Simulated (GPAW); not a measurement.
An input for GPAW 26.7.0 (GaS):

```python
import json
import numpy as np
from gpaw.mpi import world
from gpaw.response.g0w0 import G0W0

gw = G0W0('full.gpw',
    filename='gw',
    kpts=[0, 3, 18],
    bands=(7, 11),
    ecut=48,
    nbands=131,
    truncation='2D',
    integrate_gamma='sphere',
    q0_correction=True,
    frequencies={'type': 'nonlinear', 'domega0': 0.15, 'omega2': 15.0},
    eta=0.1,
    nblocksmax=True)
gw.calculate()
res = {mode: {k: v for k, v in r.items() if k != 'sigma_eskwn'}
       for mode, r in gw.all_results.items()}

if world.rank == 0:
    with open('result.json', 'w') as f:
        json.dump(res, f, default=lambda x: x.tolist())
```

```sh
mpirun -n 4 gpaw python run.py
```

The stored states that it reads are on a 12×12×1 mesh. The cell holds 4 atoms: 2 Ga and 2 S. Its edges and angles: a = 3.585 Å, b = 3.585 Å, c = 15.700 Å, α = 90.0°, β = 90.0°, γ = 120.0°. It derives from GaS. Vacuum lies along c.

How long will it take on 4 MPI ranks of Arm Neoverse V2, shared host, and how much memory?

It took 5.7 min; on shared hardware allow 2.8 min to 11 min. Peak host memory was 2.3 GiB.

The screening grows as filled bands × empty bands × pairs of k points, times the square of the screening basis for the matrix.

[Paths, hosts, dates, memory and timing lines, banners, echoed tables and standing remarks are left out of the program output.]

[Logs are printed without paths, hosts, clocks, repeated set-up lines and the standing remarks that a program may print on its own settings, such as how far it seeks lower states.]

[Runs of the session that timed out or met a known fault of the program may be left out.]

[Hosts, paths, dates, database ids (printed as entryN), source tags and the programs' standing remarks are cut or masked in the printed files.]
